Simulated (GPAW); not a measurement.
Computed results, one entry a study.

```
Dielectric function and optical constants of KI
1.0
     0.00000    3.53277    3.53277
     3.53277    0.00000    3.53277
     3.53277    3.53277    0.00000
I K
1 1
Direct
  0.50000 0.50000 0.50000
  0.00000 0.00000 0.00000
# method: DFT, PBE, plane-wave PAW (GPAW data sets), scalar-relativistic, RPA, optical limit (and 2 further levels or steps)
# program: GPAW 26.7.0
# settings of one run: response mesh 9×9×9, line width 0.1 eV, local field cutoff 60 eV, cutoff 500 eV, RPA kernel
# cost: 3 runs, 2 min in all on 1 thread of Arm Neoverse V2, shared host (the runs of this entry)
# notes: Excitons and phonon-assisted transitions are missing; PBE gaps are as a rule too small, which pulls the onset down and ε∞ up. Distinct maxima of Im ε, read by a parabola through the highest points, lie at 6.34 eV (3.9), 8.00 eV (3.0), 9.26 eV (2.9) and 9.52 eV (3.0). Spin-orbit coupling is left out although heavy atoms are present.
# electronic dielectric constant ε∞, mean over x, y and z (by symmetry where fewer were run) (RPA): 2.60
# main peak of Im epsilon, first axis: 6.34 eV
# centre of weight of the strongest loss peak in the window, first axis: 11.2 eV
```

[Machine, clock and banner lines and Python warnings are left out of the logs.]

[Logs are printed without paths, hosts, clocks, repeated set-up lines and the standing remarks that a program may print on its own settings, such as how far it seeks lower states.]

[Hosts, paths, dates, database ids (printed as entryN), source tags and the programs' standing remarks are cut or masked in the printed files.]
